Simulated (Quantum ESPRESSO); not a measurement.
# Strain and the band edges of CaS (Oldhamite)

What does a small strain do to the gap and valleys of CaS (Oldhamite)?

Method: DFT PBE, scalar-relativistic, plane waves, GBRV ultrasoft pseudopotentials, in Quantum ESPRESSO 7.5.

The database entry behind the starting cell differs from later determinations by our own check (0.1 to 0.3 % short, probably kX units), so it need not match the best structure at ambient conditions.

## 1. Starting point

It takes space group Fm-3m (No. 225, cubic). Conventional cell: a = 5.686 Å, b = 5.686 Å, c = 5.686 Å, α = 90.00°, β = 90.00°, γ = 90.00°. Ca has 6 S at 2.84 Å nearest. S has 6 Ca at 2.84 Å nearest. Farther neighbours and most contacts between anions are not listed.

As a file:

```cif
data_structure
_symmetry_space_group_name_H-M 'P 1'
_symmetry_Int_Tables_number 1
_cell_length_a 4.0206
_cell_length_b 4.0206
_cell_length_c 4.0206
_cell_angle_alpha 60.000
_cell_angle_beta 60.000
_cell_angle_gamma 60.000
_cell_volume 45.96
loop_
_atom_site_label
_atom_site_type_symbol
_atom_site_fract_x
_atom_site_fract_y
_atom_site_fract_z
_atom_site_occupancy
Ca1 Ca 0.00000 0.00000 0.00000 1
S2 S 0.50000 0.50000 0.50000 1
```

## 2. Ground state

The self-consistent density of the unstrained cell, on which its band runs build.

Contents of scf.in:

```
&CONTROL
  calculation = 'scf'
  prefix      = 'x'
  outdir      = './tmp'
  pseudo_dir  = './pseudo'
  tprnfor     = .true.
  tstress     = .true.
/
&SYSTEM
  ibrav       = 0
  nat         = 2
  ntyp        = 2
  ecutwfc     = 40.0
  ecutrho     = 240.0
  occupations = 'fixed'
  nbnd        = 10
/
&ELECTRONS
  conv_thr         = 1.0d-12
  mixing_beta      = 0.7
  electron_maxstep = 100
/
ATOMIC_SPECIES
 Ca     40.0780  Ca.upf
 S      32.0600  S.upf
CELL_PARAMETERS angstrom
     0.000000000    2.843000000    2.843000000
     2.843000000    0.000000000    2.843000000
     2.843000000    2.843000000    0.000000000
ATOMIC_POSITIONS crystal
 Ca     0.000000000   0.000000000   0.000000000
 S      0.500000000   0.500000000   0.500000000
K_POINTS automatic
 8 8 8 0 0 0
```

On the command line:

```sh
> OMP_NUM_THREADS=1 mpirun -n 4 pw.x -nk 4 -in scf.in > scf.out
```

Output:

```text
Program PWSCF v.7.5

     This program is part of the open-source Quantum ESPRESSO suite
     for quantum simulation of materials; please cite
         "P. Giannozzi et al., J. Phys.:Condens. Matter 21 395502 (2009);
         "P. Giannozzi et al., J. Phys.:Condens. Matter 29 465901 (2017);
         "P. Giannozzi et al., J. Chem. Phys. 152 154105 (2020);
     in publications or presentations arising from this work. More details at

     Message from routine setup:
[...]
Total force =     0.000000     Total SCF correction =     0.000000

     Computing stress (Cartesian axis) and pressure

          total   stress  (Ry/bohr**3)                   (kbar)     P=        7.43
   0.00005053  -0.00000000  -0.00000000            7.43       -0.00       -0.00
  -0.00000000   0.00005053  -0.00000000           -0.00        7.43       -0.00
  -0.00000000  -0.00000000   0.00005053           -0.00       -0.00        7.43

     Writing all to output data dir ./tmp/x.save/ :
     XML data file, charge density, pseudopotentials, collected wavefunctions

   JOB DONE.
[key lines of the parts left out:]
!    total energy              =     -99.34188616 Ry
convergence has been achieved in  15 iterations
```

Run time: 4.7 s. Hardware: 4 MPI ranks of Intel Xeon Platinum 8488C (Sapphire Rapids), shared host; peak memory 0.08 GiB; 18 s of CPU time.

This step gave:

```
free energy                  : -1351.6152 eV
energy per atom              : -675.8076 eV
volume per atom              : 22.98 Å³
pressure                     : 0.743 GPa
gap on the ground-state mesh : 2.355 eV
```

At this level the gap is 2.35 eV on the k-mesh of the self-consistent run, which can miss the band edges.

## 3. Effective masses

Central differences along 13 directions give the curvature at each extremum. Two step lengths are used, which the caption names.

Contents of bands.in:

```
&CONTROL
  verbosity = 'high'
  calculation = 'bands'
  prefix      = 'x'
  outdir      = './tmp'
  pseudo_dir  = './pseudo'
/
&SYSTEM
  nbnd = 16
  ibrav       = 0
  nat         = 2
  ntyp        = 2
  ecutwfc     = 40.0
  ecutrho     = 240.0
  occupations = 'fixed'
/
&ELECTRONS
  diago_full_acc = .true.
  diago_thr_init = 1.0d-9
  conv_thr         = 1.0d-12
  mixing_beta      = 0.7
  electron_maxstep = 100
/
ATOMIC_SPECIES
 Ca     40.0780  Ca.upf
 S      32.0600  S.upf
CELL_PARAMETERS angstrom
     0.000000000    2.843000000    2.843000000
     2.843000000    0.000000000    2.843000000
     2.843000000    2.843000000    0.000000000
ATOMIC_POSITIONS crystal
 Ca     0.000000000   0.000000000   0.000000000
 S      0.500000000   0.500000000   0.500000000
K_POINTS crystal
 106
   0.000000000 -0.500000000 -0.500000000 1
   0.000000000 -0.481900900 -0.481900900 1
   0.018099100 -0.500000000 -0.481900900 1
   0.018099100 -0.481900900 -0.500000000 1
   0.012797996 -0.487202004 -0.474404007 1
  -0.012797996 -0.487202004 -0.500000000 1
   0.012797996 -0.474404007 -0.487202004 1
  -0.012797996 -0.500000000 -0.487202004 1
      [... 98 more points cut here ...]
```

On the command line:

```sh
> OMP_NUM_THREADS=1 mpirun -n 4 pw.x -nk 4 -in bands.in > bands.out
```

Output:

```text
[banner, memory and clock lines left out]
Program PWSCF v.7.5

     Atomic positions and unit cell read from directory:
     ./tmp/x.save/

     Message from routine setup:
     using ibrav=0 with symmetry is DISCOURAGED, use correct ibrav instead

     G-vector sticks info

     bravais-lattice index     =            0
     lattice parameter (alat)  =       7.5979  a.u.
     unit-cell volume          =     310.1396 (a.u.)^3
     number of atoms/cell      =            2
     number of atomic types    =            2
     number of electrons       =        16.00
[...]
k =-0.6815 0.0000-0.0000 (  1318 PWs)   bands (ev):

   -33.1101 -14.2245 -14.1498 -14.1498  -4.6295   3.7917   5.2701   5.2701
[...]
k =-0.7071 0.0256-0.0000 (  1316 PWs)   bands (ev):

[...]
k =-0.7071 0.0000 0.0256 (  1316 PWs)   bands (ev):

[...]
[... levels at further points cut ...]
          k = 0.0111-0.0111-0.0111 (  1363 PWs)   bands (ev):

   -33.1252 -14.1011 -14.1007 -14.1007  -5.2550   6.0650   6.0737   6.0737
    10.2448  10.2478  10.2478  10.2742  10.8439  10.8439  16.9473  19.1205

     XML data file, pseudopotentials, collected wavefunctions
```

Elapsed: 5.9 s, on 4 MPI ranks; peak memory 0.08 GiB; 23 s of CPU time.

Numbers from this step:

| Property | Result |
| --- | --- |
| gap | 2.355 eV |
| least direct gap at the extrema | 3.164 eV |

Principal masses from central differences at 0.008 and 0.03 1/Å; none where several bands meet, where no mass tensor could be fitted or where the gap at the point is too small for a parabola; 0.04 and 0.08 1/Å away from Γ, extrapolated to zero step, since the plane-wave count jumps with k. Band extrema:

| band | point | k1 | k2 | k3 | valleys in the zone | degeneracy | E - E_VBM (eV) | direct gap there (eV) | m1 (m_e) | m2 (m_e) | m3 (m_e) | DOS mass of one valley (m_e) | conductivity mass (m_e) | non-parabolicity (1/eV) |
| --- | --- | --- | --- | --- | --- | --- | --- | --- | --- | --- | --- | --- | --- | --- |
| conduction | X | 0 | -0.5 | -0.5 | 3 | 1 | 2.355 | 3.164 | 0.311 | 0.311 | 1.42 | 0.516 | 0.42 | - |
| valence | Γ | 0 | 0 | 0 | 1 | 3 | 0 | 4.166 | - | - | - | - | - | - |

The refined gap is 2.355 eV, within a few meV of the value on the ground-state mesh. The valence top is threefold here, which spin–orbit coupling would split.

## 4. Ground state of the strained cell: uniform, +1 %

Uniform scaling of the cell gives the volume potentials and the stiffness against it.

The cell differs from the one that the last finished run ended in (a 4.021 → 4.061 Å, b 4.021 → 4.061 Å, c 4.021 → 4.061 Å).

Edit scf.in of step 2 so:

```diff
@@ -18,3 +18,3 @@
 &ELECTRONS
-  conv_thr         = 1.0d-12
+  conv_thr         = 1.0d-10
   mixing_beta      = 0.7
@@ -26,5 +26,5 @@
 CELL_PARAMETERS angstrom
-     0.000000000    2.843000000    2.843000000
-     2.843000000    0.000000000    2.843000000
-     2.843000000    2.843000000    0.000000000
+     0.000000000    2.871430000    2.871430000
+     2.871430000    0.000000000    2.871430000
+     2.871430000    2.871430000    0.000000000
 ATOMIC_POSITIONS crystal
@@ -33,2 +33,2 @@
 K_POINTS automatic
- 8 8 8 0 0 0
+ 6 6 6 0 0 0
```

On the command line:

```sh
> OMP_NUM_THREADS=1 mpirun -n 4 pw.x -nk 4 -in scf.in > scf.out
```

Output:

```text
[banner, memory and clock lines left out]
Program PWSCF v.7.5

     Message from routine setup:
     using ibrav=0 with symmetry is DISCOURAGED, use correct ibrav instead

     G-vector sticks info

     bravais-lattice index     =            0
     lattice parameter (alat)  =       7.6738  a.u.
     unit-cell volume          =     319.5371 (a.u.)^3
     number of atoms/cell      =            2
     number of atomic types    =            2
     number of electrons       =        16.00
[...]
atom    2 type  2   force =    -0.00000000   -0.00000000   -0.00000000

     Total force =     0.000000     Total SCF correction =     0.000000

     Computing stress (Cartesian axis) and pressure

          total   stress  (Ry/bohr**3)                   (kbar)     P=       -9.40
  -0.00006391   0.00000000  -0.00000000           -9.40        0.00       -0.00
   0.00000000  -0.00006391  -0.00000000            0.00       -9.40       -0.00
  -0.00000000  -0.00000000  -0.00006391           -0.00       -0.00       -9.40

     XML data file, charge density, pseudopotentials, collected wavefunctions
[key lines of the parts left out:]
!    total energy              =     -99.34178046 Ry
convergence has been achieved in  11 iterations
```

The job ended after 3.4 s (4 MPI ranks; peak memory 0.37 GiB).

The run ends at a pressure of -0.94 GPa.

## 5. Strained cell: uniform, +1 %

The levels at the band extrema in this cell.

Contents of bands.in:

```
&CONTROL
  verbosity = 'high'
  calculation = 'bands'
  prefix      = 'x'
  outdir      = './tmp'
  pseudo_dir  = './pseudo'
/
&SYSTEM
  nbnd = 16
  ibrav       = 0
  nat         = 2
  ntyp        = 2
  ecutwfc     = 40.0
  ecutrho     = 240.0
  occupations = 'fixed'
/
&ELECTRONS
  diago_full_acc = .true.
  diago_thr_init = 1.0d-9
  conv_thr         = 1.0d-10
  mixing_beta      = 0.7
  electron_maxstep = 100
/
ATOMIC_SPECIES
 Ca     40.0780  Ca.upf
 S      32.0600  S.upf
CELL_PARAMETERS angstrom
     0.000000000    2.871430000    2.871430000
     2.871430000    0.000000000    2.871430000
     2.871430000    2.871430000    0.000000000
ATOMIC_POSITIONS crystal
 Ca     0.000000000   0.000000000   0.000000000
 S      0.500000000   0.500000000   0.500000000
K_POINTS crystal
 4
   0.000000000  0.500000000  0.500000000 1
   0.500000000  0.000000000  0.500000000 1
   0.500000000  0.500000000  0.000000000 1
   0.000000000  0.000000000  0.000000000 1
```

On the command line:

```sh
> OMP_NUM_THREADS=1 mpirun -n 4 pw.x -nk 4 -in bands.in > bands.out
```

Output:

```text
[banner, memory and clock lines left out]
Program PWSCF v.7.5

     Atomic positions and unit cell read from directory:
     ./tmp/x.save/

     Message from routine setup:
     using ibrav=0 with symmetry is DISCOURAGED, use correct ibrav instead

     G-vector sticks info

     bravais-lattice index     =            0
     lattice parameter (alat)  =       7.6738  a.u.
     unit-cell volume          =     319.5371 (a.u.)^3
     number of atoms/cell      =            2
     number of atomic types    =            2
     number of electrons       =        16.00
[...]
-33.5251 -14.6181 -14.5525 -14.5525  -4.8706   3.5486   4.9838   4.9838
     8.1901  11.3181  11.6660  12.4174  12.4516  12.4516  15.9394  17.3896

          k = 0.0000 0.7071 0.0000 (  1362 PWs)   bands (ev):

   -33.5251 -14.6181 -14.5525 -14.5525  -4.8706   3.5486   4.9838   4.9838
[...]
k = 0.0000 0.0000 0.7071 (  1362 PWs)   bands (ev):

[...]
k = 0.0000 0.0000 0.0000 (  1363 PWs)   bands (ev):

   -33.5380 -14.5090 -14.5090 -14.5090  -5.4662   5.7717   5.7717   5.7717
     9.7697   9.9386   9.9386   9.9386  10.5063  10.5063  16.5654  18.6200

     XML data file, pseudopotentials, collected wavefunctions
```

It took 1.9 s on 4 MPI ranks; peak memory 0.37 GiB.

From the highest filled level of the list; bands 1 to 8 are filled. Levels at the listed points:

| k1 | k2 | k3 | band 6 (eV) | band 7 (eV) | band 8 (eV) | band 9 (eV) | band 10 (eV) | band 11 (eV) |
| --- | --- | --- | --- | --- | --- | --- | --- | --- |
| 0 | 0.5 | 0.5 | -2.223 | -0.7879 | -0.7879 | 2.418 | 5.546 | 5.894 |
| 0.5 | 0 | 0.5 | -2.223 | -0.7879 | -0.7879 | 2.418 | 5.546 | 5.894 |
| 0.5 | 0.5 | 0 | -2.223 | -0.7879 | -0.7879 | 2.418 | 5.546 | 5.894 |
| 0 | 0 | 0 | 0 | 0 | 0 | 3.998 | 4.167 | 4.167 |

## 6. Ground state of the strained cell: uniform, -1 %

The opposite sign, so that central differences cancel the even orders.

The cell differs from the one that the last finished run ended in (a 4.061 → 3.980 Å, b 4.061 → 3.980 Å, c 4.061 → 3.980 Å).

Edit scf.in of step 4 so:

```diff
@@ -26,5 +26,5 @@
 CELL_PARAMETERS angstrom
-     0.000000000    2.871430000    2.871430000
-     2.871430000    0.000000000    2.871430000
-     2.871430000    2.871430000    0.000000000
+     0.000000000    2.814570000    2.814570000
+     2.814570000    0.000000000    2.814570000
+     2.814570000    2.814570000    0.000000000
 ATOMIC_POSITIONS crystal
```

On the command line:

```sh
> OMP_NUM_THREADS=1 mpirun -n 4 pw.x -nk 4 -in scf.in > scf.out
```

Output:

```text
[banner, memory and clock lines left out]
Program PWSCF v.7.5

     Message from routine setup:
     using ibrav=0 with symmetry is DISCOURAGED, use correct ibrav instead

     G-vector sticks info

     bravais-lattice index     =            0
     lattice parameter (alat)  =       7.5219  a.u.
     unit-cell volume          =     300.9281 (a.u.)^3
     number of atoms/cell      =            2
     number of atomic types    =            2
     number of electrons       =        16.00
[...]
atom    2 type  2   force =    -0.00000000   -0.00000000    0.00000000

     Total force =     0.000000     Total SCF correction =     0.000000

     Computing stress (Cartesian axis) and pressure

          total   stress  (Ry/bohr**3)                   (kbar)     P=       26.79
   0.00018212   0.00000000   0.00000000           26.79        0.00        0.00
   0.00000000   0.00018212   0.00000000            0.00       26.79        0.00
   0.00000000   0.00000000   0.00018212            0.00        0.00       26.79

     XML data file, charge density, pseudopotentials, collected wavefunctions
[key lines of the parts left out:]
!    total energy              =     -99.34078565 Ry
convergence has been achieved in  11 iterations
```

Elapsed: 3.3 s, on 4 MPI ranks; peak memory 0.37 GiB; 12 s of CPU time.

The run ends at a pressure of 2.68 GPa.

## 7. Strained cell: uniform, -1 %

Edit bands.in of step 5 so:

```diff
@@ -27,5 +27,5 @@
 CELL_PARAMETERS angstrom
-     0.000000000    2.871430000    2.871430000
-     2.871430000    0.000000000    2.871430000
-     2.871430000    2.871430000    0.000000000
+     0.000000000    2.814570000    2.814570000
+     2.814570000    0.000000000    2.814570000
+     2.814570000    2.814570000    0.000000000
 ATOMIC_POSITIONS crystal
```

On the command line:

```sh
> OMP_NUM_THREADS=1 mpirun -n 4 pw.x -nk 4 -in bands.in > bands.out
```

Output:

```text
[banner, memory and clock lines left out]
Program PWSCF v.7.5

     Atomic positions and unit cell read from directory:
     ./tmp/x.save/

     Message from routine setup:
     using ibrav=0 with symmetry is DISCOURAGED, use correct ibrav instead

     G-vector sticks info

     bravais-lattice index     =            0
     lattice parameter (alat)  =       7.5219  a.u.
     unit-cell volume          =     300.9281 (a.u.)^3
     number of atoms/cell      =            2
     number of atomic types    =            2
     number of electrons       =        16.00
[...]
-32.6835 -13.8223 -13.7370 -13.7370  -4.3761   4.0527   5.5688   5.5688
     8.6816  12.0616  12.5951  13.3228  13.3228  13.3468  17.0179  18.4634

          k = 0.0000 0.7071 0.0000 (  1298 PWs)   bands (ev):

   -32.6835 -13.8223 -13.7370 -13.7370  -4.3761   4.0527   5.5688   5.5688
[...]
k = 0.0000 0.0000 0.7071 (  1298 PWs)   bands (ev):

[...]
k = 0.0000 0.0000 0.0000 (  1243 PWs)   bands (ev):

   -32.7014 -13.6811 -13.6811 -13.6811  -5.0371   6.3988   6.3988   6.3988
    10.5573  10.5573  10.5573  10.7751  11.1772  11.1772  17.3312  19.6546

     XML data file, pseudopotentials, collected wavefunctions
```

Wall time 1.9 s (4 MPI ranks); peak memory 0.37 GiB; 6.6 s of CPU time.

From the highest filled level of the list; bands 1 to 8 are filled. Levels at the listed points:

| k1 | k2 | k3 | band 6 (eV) | band 7 (eV) | band 8 (eV) | band 9 (eV) | band 10 (eV) | band 11 (eV) |
| --- | --- | --- | --- | --- | --- | --- | --- | --- |
| 0 | 0.5 | 0.5 | -2.346 | -0.83 | -0.83 | 2.283 | 5.663 | 6.196 |
| 0.5 | 0 | 0.5 | -2.346 | -0.83 | -0.83 | 2.283 | 5.663 | 6.196 |
| 0.5 | 0.5 | 0 | -2.346 | -0.83 | -0.83 | 2.283 | 5.663 | 6.196 |
| 0 | 0 | 0 | 0 | 0 | 0 | 4.159 | 4.159 | 4.159 |

## 8. Ground state of the strained cell: along z, +1 %

A stretch along z lowers the symmetry: it can split degenerate edges and shift valleys on the z axis against those on x and y.

The cell differs from the one that the last finished run ended in (a 3.980 → 4.041 Å, b 3.980 → 4.041 Å, c 3.980 → 4.021 Å, γ 60.0 → 59.7°).

Edit scf.in of step 6 so:

```diff
@@ -26,5 +26,5 @@
 CELL_PARAMETERS angstrom
-     0.000000000    2.814570000    2.814570000
-     2.814570000    0.000000000    2.814570000
-     2.814570000    2.814570000    0.000000000
+     0.000000000    2.843000000    2.871430000
+     2.843000000    0.000000000    2.871430000
+     2.843000000    2.843000000    0.000000000
 ATOMIC_POSITIONS crystal
```

On the command line:

```sh
> OMP_NUM_THREADS=1 mpirun -n 4 pw.x -nk 4 -in scf.in > scf.out
```

Output:

```text
[banner, memory and clock lines left out]
Program PWSCF v.7.5

     Message from routine setup:
     using ibrav=0 with symmetry is DISCOURAGED, use correct ibrav instead

     G-vector sticks info

     bravais-lattice index     =            0
     lattice parameter (alat)  =       7.6359  a.u.
     unit-cell volume          =     313.2410 (a.u.)^3
     number of atoms/cell      =            2
     number of atomic types    =            2
     number of electrons       =        16.00
[...]
atom    2 type  2   force =     0.00000000    0.00000000   -0.00000000

     Total force =     0.000000     Total SCF correction =     0.000000

     Computing stress (Cartesian axis) and pressure

          total   stress  (Ry/bohr**3)                   (kbar)     P=        1.77
   0.00003443  -0.00000000   0.00000000            5.06       -0.00        0.00
  -0.00000000   0.00003443   0.00000000           -0.00        5.06        0.00
   0.00000000   0.00000000  -0.00003269            0.00        0.00       -4.81

     XML data file, charge density, pseudopotentials, collected wavefunctions
[key lines of the parts left out:]
!    total energy              =     -99.34187706 Ry
convergence has been achieved in  11 iterations
```

It took 4 s on 4 MPI ranks; peak memory 0.37 GiB.

The run ends at a pressure of 0.18 GPa.

## 9. Strained cell: along z, +1 %

Edit bands.in of step 7 so:

```diff
@@ -27,5 +27,5 @@
 CELL_PARAMETERS angstrom
-     0.000000000    2.814570000    2.814570000
-     2.814570000    0.000000000    2.814570000
-     2.814570000    2.814570000    0.000000000
+     0.000000000    2.843000000    2.871430000
+     2.843000000    0.000000000    2.871430000
+     2.843000000    2.843000000    0.000000000
 ATOMIC_POSITIONS crystal
```

On the command line:

```sh
> OMP_NUM_THREADS=1 mpirun -n 4 pw.x -nk 4 -in bands.in > bands.out
```

Output:

```text
[banner, memory and clock lines left out]
Program PWSCF v.7.5

     Atomic positions and unit cell read from directory:
     ./tmp/x.save/

     Message from routine setup:
     using ibrav=0 with symmetry is DISCOURAGED, use correct ibrav instead

     G-vector sticks info

     bravais-lattice index     =            0
     lattice parameter (alat)  =       7.6359  a.u.
     unit-cell volume          =     313.2410 (a.u.)^3
     number of atoms/cell      =            2
     number of atomic types    =            2
     number of electrons       =        16.00
[...]
-33.2488 -14.3558 -14.2861 -14.2859  -4.7065   3.7222   5.1541   5.1705
     8.3497  11.5667  11.9683  12.7130  12.7256  12.7570  16.3006  17.7192

          k = 0.0000 0.7107 0.0000 (  1342 PWs)   bands (ev):

   -33.2488 -14.3558 -14.2861 -14.2859  -4.7065   3.7222   5.1541   5.1705
[...]
k = 0.0000 0.0000 0.7036 (  1330 PWs)   bands (ev):

[...]
k = 0.0000 0.0000 0.0000 (  1363 PWs)   bands (ev):

   -33.2634 -14.2396 -14.2363 -14.2363  -5.3271   5.9706   5.9772   5.9772
    10.0863  10.0947  10.1654  10.1654  10.7196  10.7429  16.8166  18.9360

     XML data file, pseudopotentials, collected wavefunctions
```

Wall time 2 s (4 MPI ranks); peak memory 0.37 GiB.

From the highest filled level of the list; bands 1 to 8 are filled. Levels at the listed points:

| k1 | k2 | k3 | band 6 (eV) | band 7 (eV) | band 8 (eV) | band 9 (eV) | band 10 (eV) | band 11 (eV) |
| --- | --- | --- | --- | --- | --- | --- | --- | --- |
| 0 | 0.5 | 0.5 | -2.255 | -0.8231 | -0.8067 | 2.373 | 5.59 | 5.991 |
| 0.5 | 0 | 0.5 | -2.255 | -0.8231 | -0.8067 | 2.373 | 5.59 | 5.991 |
| 0.5 | 0.5 | 0 | -2.288 | -0.7823 | -0.7823 | 2.378 | 5.567 | 6.005 |
| 0 | 0 | 0 | -0.0065 | 0 | 0 | 4.109 | 4.117 | 4.188 |

[end of part 1 of 2]

[Launcher and loader lines and one remark on files are left out of these logs.]

[Logs are printed without paths, hosts, clocks, repeated set-up lines and the standing remarks that a program may print on its own settings, such as how far it seeks lower states.]

[Hosts, paths, dates, database ids (printed as entryN), source tags and the programs' standing remarks are cut or masked in the printed files.]
